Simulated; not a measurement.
## WS2: the band gap under zero-point and thermal motion: cost of one run

DFT PBEsol, scalar-relativistic, plane waves, PAW; PAW set soft_1. The cell holds 27 atoms.

Contents of input.yaml:

```yaml
crystal:
  lattice:
    - [9.4373245227, -1.0e-10, 0.0]
    - [-4.7186622613, 8.1729627805, 0.0]
    - [0.0, 0.0, 16.9544372557]
  atoms:
    - { symbol: W, position: [0.0010534441, 1.0007981437, -0.0001624375] }
    - { symbol: W, position: [0.3288139473, 0.996388351, 5.14272e-05] }
    - { symbol: W, position: [0.6644010623, 1.0008303432, 0.0003115275] }
[... 18 atom lines left out ...]
    - { symbol: S, position: [0.1065338873, 0.554688457, 0.0904815885] }
    - { symbol: S, position: [0.4459893834, 0.5520666619, 0.0924045042] }
    - { symbol: S, position: [0.785993347, 0.5554351955, 0.0921699069] }
    - { symbol: S, position: [0.1033239346, 0.8918528407, 0.0948940967] }
    - { symbol: S, position: [0.4455443004, 0.9001308702, 0.0975157241] }
    - { symbol: S, position: [0.7744917091, 0.8823643699, 0.0886599628] }
kpoints:
  mp_grid: { grid: [2, 2, 1] }
hamiltonian:
  xc: pbesol
  pseudopotentials: { kind: paw, paw: { folder: soft_1 }, xc_functional: pbe }
scf:
  occupations: { method: gaussian, width: 0.01 }
  n_extra_bands: 8
output:
  forces: true
  stress: true
  eigenvalues: true
  eigenstates: { kpoints: [[0.0, 1.0, 0.5], [0.0, 1.0, 0.0]] }
```

On the command line:

```bash
$ dft run input.yaml --threads 4 --pin off --max-ram 10240MiB --backend cpu --events-out ev --progress --plain --runs-dir out
```

The cutoff in use is 420 eV. For reference, a run of the same kind (27 atoms, 2 k-points, 125 bands and 25,677 plane waves; 9 SCF cycles) took 26 s and 2 GiB on the same hardware.

What time and memory should one allow on 4 threads of Arm Neoverse V1, shared host?

A cutoff of 420 eV is a sphere of radius 10.5 Å⁻¹, so a cell of 1308 Å³ holds about V·G³/6π² = 25,557 plane waves. At two electrons a band, the 234 electrons need 117 bands, and 8 more are carried. The run has 4 k-points, 125 bands and 25,677 plane waves. Taking the work of a cycle as k-points × spins × bands × plane waves, that is 2 times the reference, or 51 s at the reference's 9 cycles. The run needed 14 SCF cycles, which makes it about 79 s. One copy of the wavefunctions takes 0.19 GiB at 16 bytes a coefficient, against 0.096 GiB in the reference; grids, projectors and work arrays come on top. Measured: about 50 s, with a peak of 3.3 GiB. The run was quicker than this simple count says.

[Launcher and loader lines and one remark on files are left out of these logs.]

[Logs are printed without paths, hosts, clocks, repeated set-up lines and the standing remarks that a program may print on its own settings, such as how far it seeks lower states.]

[Hosts, paths, dates, database ids (printed as entryN), source tags and the programs' standing remarks are cut or masked in the printed files.]
